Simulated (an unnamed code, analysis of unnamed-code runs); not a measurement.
# Migration in LaScO3 (Pnma): V_O hop (3.0 Å), charge +2

Wanted: path and barrier of a jump of O in LaScO3 (Pnma) at charge +2. The case: V_O hop (3.0 Å), in a cell of 40 host atoms with 1 O taken out.

Calculated with the unnamed code; plane-wave PAW DFT, PBE; nudged elastic band between two relaxed defect structures at fixed charge in a uniform background.

This is a report of a sequence of runs, with most program output left out.

## Step 1: The structure

The cell holds 39 atoms: 8 La, 8 Sc and 23 O. Its edges and angles: a = 9.939 Å, b = 8.156 Å, c = 10.018 Å, α = 65.4°, β = 48.2°, γ = 66.4°. It derives from LaScO3 (space group Pnma). Nearest the centre at fractional (0.441, 0.258, 0.657): Sc11 at 1.47 Å, O34 at 1.52 Å, La2 at 2.18 Å, O24 at 2.55 Å, O32 at 2.63 Å, O18 at 2.78 Å, Sc10 at 3.08 Å, La6 at 3.19 Å. The cell carries charge +2.

The cell's shortest repeat is 8.2 Å.

## Step 2: Relaxation of the start point, charge +2

A barrier is counted from a minimum, so both ends are relaxed first. Small random displacements break the symmetry of the ideal sites, so that the defect can distort if it gains by it. The charge of +2 is set by the electron count, and a uniform background keeps the cell neutral.

qp2.start/input.yaml reads:

```yaml
crystal:
  lattice:
    - [0.0, 8.14383348, 5.69789441]
    - [5.83496955, 0.0, 5.69789441]
    - [5.83496955, 8.14383348, 0.0]
  atoms:
    - { symbol: La, position: [0.15377151, 0.85806603, 0.09622849] }
    - { symbol: La, position: [0.65377151, 0.35806603, 0.59622849] }
    - { symbol: La, position: [0.35806603, 0.15377151, 0.39193397] }
    - { symbol: La, position: [0.85806603, 0.65377151, 0.89193397] }
    - { symbol: La, position: [0.14193397, 0.34622849, 0.10806603] }
    - { symbol: La, position: [0.64193397, 0.84622849, 0.60806603] }
    - { symbol: La, position: [0.34622849, 0.64193397, 0.40377151] }
    - { symbol: La, position: [0.84622849, 0.14193397, 0.90377151] }
[... 27 atom lines left out ...]
    - { symbol: O, position: [0.22317641, 0.98035258, 0.22297996] }
    - { symbol: O, position: [0.72317641, 0.48035258, 0.72297996] }
    - { symbol: O, position: [0.48035258, 0.22317641, 0.07349104] }
    - { symbol: O, position: [0.98035258, 0.72317641, 0.57349104] }
total_charge: 2
basis:
  ecutwfc: 420
  xc_grid: 2
hamiltonian:
  xc: pbe
kpoints:
  mp_grid: { grid: [1, 1, 1] }
scf:
  occupations: { method: fixed }
  max_iter: 60
output:
  forces: true
relax:
  f_tol: 0.015
  max_steps: 70
  random_displacement: { amplitude: 0.03, seed: 665 }
```

Run with:

```bash
$ dft run input.yaml --threads 4 --pin off --max-ram 7536MiB --backend cpu --events-out ev --progress --plain --runs-dir out
```

Elapsed: 28 s, on 4 threads of Arm Neoverse N1, shared host; peak memory 0.77 GiB; 1.7 min of CPU time.

The steps of the relaxation:

| step | energy less that of the first step (eV) | largest force component (eV/Å) |
| --- | --- | --- |
| 1 | 0.0000 | 3.9164 |
| 2 | -1.5193 | 1.2182 |
| 3 | -2.0552 | 0.2429 |
| 4 | -2.0950 | 0.0984 |
| 5 | -2.1084 | 0.0224 |
| 6 | -2.1087 | 0.0047 |

The atoms that moved most (Å, from the sites as typed, ahead of the random displacement, the mean shift of all atoms taken out):

| atom | dx | dy | dz | length |
| --- | --- | --- | --- | --- |
| Sc11 | -0.031 | -0.203 | -0.120 | 0.238 |
| Sc14 | -0.031 | 0.203 | -0.120 | 0.238 |
| O29 | 0.052 | -0.230 | -0.024 | 0.236 |
| O34 | 0.052 | 0.229 | -0.024 | 0.236 |
| O36 | 0.054 | -0.114 | 0.141 | 0.190 |
| O26 | 0.054 | 0.114 | 0.141 | 0.189 |
| O24 | -0.048 | 0.166 | -0.002 | 0.173 |
| O38 | -0.048 | -0.166 | -0.002 | 0.173 |

Final coordinates:

```xyz
39
Lattice="0.0000 8.1438 5.6979 5.8350 0.0000 5.6979 5.8350 8.1438 0.0000" Properties=species:S:1:pos:R:3 pbc="T T T"
La    5.6044    2.0361    5.7995
La    5.5041   10.1801    5.9197
La    3.1073    6.0138    2.9183
La    8.9424   14.3462    8.6161
La    2.7504    2.0360    2.7716
La    8.4755   10.1800    8.4686
La    6.0840    6.2670    5.5829
La    6.0843   14.0930    5.5827
Sc    8.7913    8.1670    5.7165
Sc    2.8696    8.1517    5.6816
Sc    5.8037    7.9410    2.7336
Sc    5.8443    8.1594    8.6068
Sc    5.8444    4.0567    2.9090
Sc   -0.0311    4.2748    2.7336
Sc    2.8699    4.0645   -0.0162
Sc    2.9564    4.0490    5.7165
O     9.0387   10.1799    5.1056
O     3.0119   10.1799    5.1336
O     5.6162    6.0715    2.2366
O     5.6164    6.1444    7.9346
O     6.0070   10.1799    9.1226
O     8.5327    6.1071    6.2783
O     2.6979    6.1088    6.2782
O     7.5179    7.8716    4.0111
O     1.7091    7.6012    4.0310
O     1.2399    0.5526    1.3052
O     7.0403    8.5955    6.8844
O     4.6218    4.6417    4.5208
O     4.7004   12.4248    4.5190
O     4.1481    3.6112    1.6700
O    10.0214   11.6639    7.3802
O    10.0213    8.6960    7.3801
O     4.1479    8.6043    7.3681
O     4.7001    7.9347    4.5188
O    10.4565   15.7179   10.2184
O     7.0752    3.5191    7.0033
O     7.0404   11.7643    6.8844
O     1.6832    4.3445    4.0110
O     7.5443   12.7584    9.7287
```

Neighbours of O34 at the end:

| atom | distance (Å) |
| --- | --- |
| Sc11 | 2.099 |
| Sc10 | 2.179 |
| La7 | 2.414 |
| La2 | 2.766 |
| O24 | 2.864 |
| O18 | 2.875 |
| La3 | 2.965 |
| O33 | 2.978 |
| O32 | 2.982 |

Numbers from this step:

```yaml
free_energy: -80239.7649 eV
largest_move_from_the_ideal_geometry_of_this_structure_a_common_shift_of_the_far_atoms_taken_out: 0.2597 Å
```

The relaxation gained 2.109 eV and ended with a largest force component of 0.0047 eV/Å.

## Step 3: Relaxation of the end point, charge +2

The end point is relaxed in the same cell and settings, so that the two energies compare.

qp2.end/input.yaml reads:

```yaml
crystal:
  lattice:
    - [0.0, 8.14383348, 5.69789441]
    - [5.83496955, 0.0, 5.69789441]
    - [5.83496955, 8.14383348, 0.0]
  atoms:
    - { symbol: La, position: [0.15377151, 0.85806603, 0.09622849] }
    - { symbol: La, position: [0.65377151, 0.35806603, 0.59622849] }
[... 3 atom lines left out ...]
    - { symbol: La, position: [0.64193397, 0.84622849, 0.60806603] }
    - { symbol: La, position: [0.34622849, 0.64193397, 0.40377151] }
[... 2 atom lines left out ...]
    - { symbol: Sc, position: [0.75, 0.25, 0.25] }
    - { symbol: Sc, position: [0.25, 0.25, 0.75] }
[... 6 atom lines left out ...]
    - { symbol: O, position: [0.80693376, 0.09194801, 0.44306624] }
    - { symbol: O, position: [0.09194801, 0.30693376, 0.65805199] }
[... 4 atom lines left out ...]
    - { symbol: O, position: [0.17650896, 0.52702004, 0.76964742] }
[... 1 atom line left out ...]
    - { symbol: O, position: [0.02702004, 0.17650896, 0.02682359] }
    - { symbol: O, position: [0.52702004, 0.67650896, 0.52682359] }
[... 4 atom lines left out ...]
    - { symbol: O, position: [0.32349104, 0.97297996, 0.73035258] }
[... 1 atom line left out ...]
    - { symbol: O, position: [0.408373, 0.192147, 0.841627] }
[... 4 atom lines left out ...]
    - { symbol: O, position: [0.98035258, 0.72317641, 0.57349104] }
total_charge: 2
basis:
  ecutwfc: 420
  xc_grid: 2
hamiltonian:
  xc: pbe
kpoints:
  mp_grid: { grid: [1, 1, 1] }
scf:
  occupations: { method: fixed }
  max_iter: 60
output:
  forces: true
relax:
  f_tol: 0.015
  max_steps: 70
  random_displacement: { amplitude: 0.03, seed: 665 }
```

Wall time 36 s (4 threads); peak memory 0.77 GiB.

Relaxation path:

| step | energy less that of the first step (eV) | largest force component (eV/Å) |
| --- | --- | --- |
| 1 | 0.0000 | 3.1322 |
| 2 | -1.6058 | 0.7699 |
| 3 | -1.8815 | 0.4513 |
| 4 | -2.0363 | 0.3430 |
| 5 | -2.0937 | 0.0981 |
| 6 | -2.0967 | 0.0835 |
| 7 | -2.1073 | 0.0232 |
| 8 | -2.1078 | 0.0039 |

The atoms that moved most (Å, from the sites as typed, ahead of the random displacement, the mean shift of all atoms taken out):

| atom | dx | dy | dz | length |
| --- | --- | --- | --- | --- |
| O24 | -0.206 | -0.066 | 0.130 | 0.253 |
| Sc10 | -0.174 | 0.075 | 0.102 | 0.215 |
| La7 | 0.115 | -0.152 | 0.089 | 0.210 |
| O32 | -0.061 | -0.123 | 0.140 | 0.196 |
| La3 | -0.107 | -0.069 | -0.129 | 0.181 |
| Sc11 | 0.086 | 0.043 | -0.152 | 0.180 |
| La1 | -0.075 | 0.122 | -0.067 | 0.158 |
| O18 | 0.127 | -0.069 | -0.055 | 0.155 |

Neighbours of O34 at the end:

| atom | distance (Å) |
| --- | --- |
| Sc11 | 2.087 |
| Sc14 | 2.107 |
| La2 | 2.433 |
| La5 | 2.594 |
| O26 | 2.884 |
| O24 | 2.914 |
| O38 | 2.933 |
| O32 | 3.058 |
| O36 | 3.070 |
| O31 | 3.079 |
| O29 | 3.101 |

Numbers from this step:

```
free energy                                                                                       : -80239.6076 eV
largest move from the ideal geometry of this structure, a common shift of the far atoms taken out : 0.2550 Å
```

The relaxation gained 2.108 eV and ended with a largest force component of 0.0039 eV/Å. The end lies 0.157 eV above the start.

## Step 4: Nudged elastic band, charge +2

5 movable images are laid between the ends on straight lines. Each image feels the true force across the path and a spring force along it. The highest image is set to climb to the top of the path.

This step: plane-wave PAW DFT, PBE; nudged elastic band between two relaxed defect structures at fixed charge in a uniform background.

qp2.neb/input.yaml reads:

```yaml
crystal:
  lattice:
    - [0.0, 8.14383348, 5.69789441]
    - [5.83496955, 0.0, 5.69789441]
    - [5.83496955, 8.14383348, 0.0]
  atoms:
    - { symbol: La, position: [0.15368288, 0.86414717, 0.09633304] }
    - { symbol: La, position: [0.67283149, 0.36609613, 0.57720525] }
    - { symbol: La, position: [0.35903856, 0.15312768, 0.37941121] }
    - { symbol: La, position: [0.87060459, 0.64154642, 0.89100411] }
    - { symbol: La, position: [0.13252825, 0.35389553, 0.11747107] }
    - { symbol: La, position: [0.64187623, 0.84438395, 0.60815382] }
    - { symbol: La, position: [0.35333588, 0.62648176, 0.41620481] }
    - { symbol: La, position: [0.83378279, 0.14599687, 0.8967303] }
    - { symbol: Sc, position: [0.249722, 0.75353897, 0.75312132] }
    - { symbol: Sc, position: [0.75315019, 0.24398883, 0.24781032] }
    - { symbol: Sc, position: [0.23010927, 0.24964713, 0.74498875] }
    - { symbol: Sc, position: [0.75541784, 0.75510105, 0.24649653] }
    - { symbol: Sc, position: [0.00352734, 0.50701285, 0.49460597] }
    - { symbol: Sc, position: [0.50499648, -0.0252397, 0.01991424] }
    - { symbol: Sc, position: [0.00220606, -0.00504543, 0.49688194] }
    - { symbol: Sc, position: [0.49688709, 0.50638204, 0.00029343] }
    - { symbol: O, position: [0.29849974, 0.59754603, 0.95150983] }
    - { symbol: O, position: [0.81738925, 0.08356682, 0.43262097] }
    - { symbol: O, position: [0.08777856, 0.30474833, 0.65775235] }
    - { symbol: O, position: [0.59224683, 0.80030098, 0.16224139] }
    - { symbol: O, position: [0.91078848, 0.69025909, 0.33922639] }
    - { symbol: O, position: [0.1947171, 0.90714222, 0.55518882] }
    - { symbol: O, position: [0.69479422, 0.40704575, 0.0553215] }
    - { symbol: O, position: [0.19105328, 0.51290339, 0.77552081] }
    - { symbol: O, position: [0.67395694, 0.03349942, 0.25941236] }
    - { symbol: O, position: [0.04220675, 0.18685324, 0.0256496] }
    - { symbol: O, position: [0.52855781, 0.6796799, 0.52689867] }
    - { symbol: O, position: [0.28564262, 0.50777206, 0.28432] }
    - { symbol: O, position: [0.75660663, 0.03648501, 0.76906506] }
    - { symbol: O, position: [0.01280585, 0.28027712, 0.43062735] }
    - { symbol: O, position: [0.50499892, 0.79024326, 0.9272339] }
    - { symbol: O, position: [0.32278957, 0.97244702, 0.7450134] }
    - { symbol: O, position: [0.81939639, 0.47372499, 0.23714325] }
    - { symbol: O, position: [0.48094866, 0.31212083, 0.49337654] }
    - { symbol: O, position: [0.96568735, 0.82768535, 0.96434809] }
    - { symbol: O, position: [0.22433607, 1.00476828, 0.20777926] }
    - { symbol: O, position: [0.72310332, 0.48513598, 0.72145723] }
    - { symbol: O, position: [0.47448125, 0.22946893, 0.05899461] }
    - { symbol: O, position: [0.9905523, 0.71686522, 0.57608572] }
total_charge: 2
basis:
  ecutwfc: 420
  xc_grid: 2
hamiltonian:
  xc: pbe
kpoints:
  mp_grid: { grid: [1, 1, 1] }
scf:
  occupations: { method: fixed }
  max_iter: 60
output:
  forces: true
neb:
  images: 5
  f_tol: 0.03
  climbing: true
  initial_path: linear
  max_iterations: 45
  order_check: false
  final_atoms:
    - { symbol: La, position: [0.16220582, 0.84165442, 0.09979474] }
    - { symbol: La, position: [0.65414179, 0.37337215, 0.59695474] }
[... 3 atom lines left out ...]
    - { symbol: La, position: [0.6398364, 0.84759914, 0.60384063] }
    - { symbol: La, position: [0.33530325, 0.67229501, 0.39308722] }
[... 2 atom lines left out ...]
    - { symbol: Sc, position: [0.77879279, 0.24281594, 0.22744496] }
    - { symbol: Sc, position: [0.23232782, 0.24481141, 0.76999593] }
[... 6 atom lines left out ...]
    - { symbol: O, position: [0.78734886, 0.10556425, 0.45127409] }
    - { symbol: O, position: [0.10543269, 0.30837646, 0.64683213] }
[... 4 atom lines left out ...]
    - { symbol: O, position: [0.20194255, 0.52821729, 0.73314903] }
[... 1 atom line left out ...]
    - { symbol: O, position: [0.0338499, 0.1687587, 0.02830818] }
    - { symbol: O, position: [0.53000295, 0.68367686, 0.5252354] }
[... 4 atom lines left out ...]
    - { symbol: O, position: [0.33389707, 0.99093673, 0.70197737] }
[... 1 atom line left out ...]
    - { symbol: O, position: [0.40652536, 0.19931687, 0.83533542] }
[... 4 atom lines left out ...]
    - { symbol: O, position: [0.97265084, 0.72961514, 0.57328917] }
```

Run time: 8.6 min. Hardware: 4 threads; peak memory 2.3 GiB.

The path, image by image:

| image | path (Å) | energy (eV) | O34: x, y, z (Å) |
| --- | --- | --- | --- |
| 0 | 0.000 | 0.0000 | 4.700, 7.935, 4.519 |
| 1 | 0.630 | 0.2167 | 4.784, 8.354, 4.446 |
| 2 | 1.260 | 0.7475 | 4.868, 8.838, 4.217 |
| 3 | 1.890 | 1.0309 | 5.081, 9.319, 3.965 |
| 4 | 2.521 | 0.7804 | 5.357, 9.741, 3.724 |
| 5 | 3.151 | 0.3312 | 5.721, 10.025, 3.543 |
| 6 | 3.782 | 0.1573 | 6.037, 10.114, 3.452 |

Numbers from this step:

```yaml
free_energy: -80238.7340 eV
barrier_forward: 1.031 eV
barrier_backward: 0.8736 eV
end_less_start: 0.1573 eV
hop_length: 2.770 Å
```

Track of the atom that was set to move:

| image | x (Å) | y (Å) | z (Å) | nearest neighbour | distance (Å) |
| --- | --- | --- | --- | --- | --- |
| 0 | 4.7 | 7.935 | 4.519 | Sc | 2.099 |
| 1 | 4.784 | 8.354 | 4.446 | Sc | 2.036 |
| 2 | 4.868 | 8.838 | 4.217 | Sc | 1.967 |
| 3 | 5.081 | 9.319 | 3.965 | Sc | 1.945 |
| 4 | 5.357 | 9.741 | 3.724 | Sc | 1.983 |
| 5 | 5.721 | 10.03 | 3.543 | Sc | 2.045 |
| 6 | 6.037 | 10.11 | 3.452 | Sc | 2.087 |

The band met its tolerance of 0.03 eV/Å after 15 iterations, with image 3 on top (the start counts as 0). O34, which moves farthest between the ends, has 2 Sc at 2.10 to 2.18 Å nearest at the start and 1 Sc at 1.95 Å at the top.

(Continued in part 2 of 2.)

[Logs are printed without paths, hosts, clocks, repeated set-up lines and the standing remarks that a program may print on its own settings, such as how far it seeks lower states.]

[Hosts, paths, dates, database ids (printed as entryN), source tags and the programs' standing remarks are cut or masked in the printed files.]
